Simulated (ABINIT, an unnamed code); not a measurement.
Two runs on AlN (P6_3mc).

The database entry behind the starting cell differs from later determinations by our own check (inner coordinate u about 0.002 short), so it need not match the best structure at ambient conditions.

It takes space group P6_3mc (No. 186, hexagonal). The conventional cell has a = 3.113 Å, b = 3.113 Å, c = 4.981 Å, α = 90.00°, β = 90.00°, γ = 120.00°. Nearest to Al lie 4 N at 1.89 Å. Nearest to N lie 4 Al at 1.89 Å. Farther neighbours and most contacts between anions are not listed.

```cif
data_structure
_symmetry_space_group_name_H-M 'P 1'
_symmetry_Int_Tables_number 1
_cell_length_a 3.1130
_cell_length_b 3.1130
_cell_length_c 4.9810
_cell_angle_alpha 90.000
_cell_angle_beta 90.000
_cell_angle_gamma 120.000
_cell_volume 41.80
loop_
_atom_site_label
_atom_site_type_symbol
_atom_site_fract_x
_atom_site_fract_y
_atom_site_fract_z
_atom_site_occupancy
Al1 Al 0.33333 0.66667 0.00000 1
Al2 Al 0.66667 0.33333 0.50000 1
N3 N 0.33333 0.66667 0.38000 1
N4 N 0.66667 0.33333 0.88000 1
```

The cell and positions come from the Crystallography Open Database and are kept as given unless a step says otherwise.

The first (ABINIT, G0W0 on LDA, norm-conserving files, 3×3×2 mesh, 58 bands, screening to 141.5 eV, Godby-Needs plasmon pole) moved the gap on the mesh from 4.26 eV to 5.59 eV.

What gap does the second give (unnamed code, G0W0 on LDA, norm-conserving files, 3×3×2 mesh, 58 bands, screening to 141.5 eV, Godby-Needs plasmon pole)?

5.63 eV, that is +0.04 eV from the first. The unnamed code solves the quasiparticle equation, where the first program linearises it; linearised, the unnamed code gives 5.638 eV. The starting gaps are 4.255 eV and 4.231 eV, so the corrections differ by +0.062 eV. No run here separates the causes.

In the G0W0 run levels were corrected at 1 k point alone, so a gap called «on the mesh» is the least over those, and an edge elsewhere would be missed.

The 3×3×2 mesh is coarse for this cell (its supercell is 9 Å along the shortest edge). The RPA ε∞ on it, from the LDA start, is 4.54 and 5.32; such meshes misread the long-range screening, most where the gap is narrow.

Measured cost of this study's runs, whether or not they are used above (LDA, AlN, 4 atoms), all on 1 thread of Arm Neoverse V2, shared host:

| program | run | k-mesh | cutoff | bands | empty bands | screening cutoff | frequencies | wall time |
| --- | --- | --- | --- | --- | --- | --- | --- | --- |
| unnamed code | G0W0 | 3×3×2 | 979.6 eV | – | 50 | 141.5 eV | plasmon pole | 5.8 s |

Each time is that of one step. Some steps read the files of earlier runs, which need not all be listed here.

[Paths, hosts, dates, memory and timing lines, banners, echoed tables and standing remarks are left out of the program output.]

[Logs are printed without paths, hosts, clocks, repeated set-up lines and the standing remarks that a program may print on its own settings, such as how far it seeks lower states.]

[Runs of the session that timed out or met a known fault of the program may be left out.]

[Hosts, paths, dates, database ids (printed as entryN), source tags and the programs' standing remarks are cut or masked in the printed files.]

[G0W0 gaps are taken among the corrected bands and points alone; a level outside them can change the order at an edge.]

[Where the unnamed code stands beside ABINIT at settings called matched, ABINIT's density can come from a denser mesh and the files from another edition; pairs whose starting gaps differed by over 0.03 eV were left out, so agreement reads better than it is.]
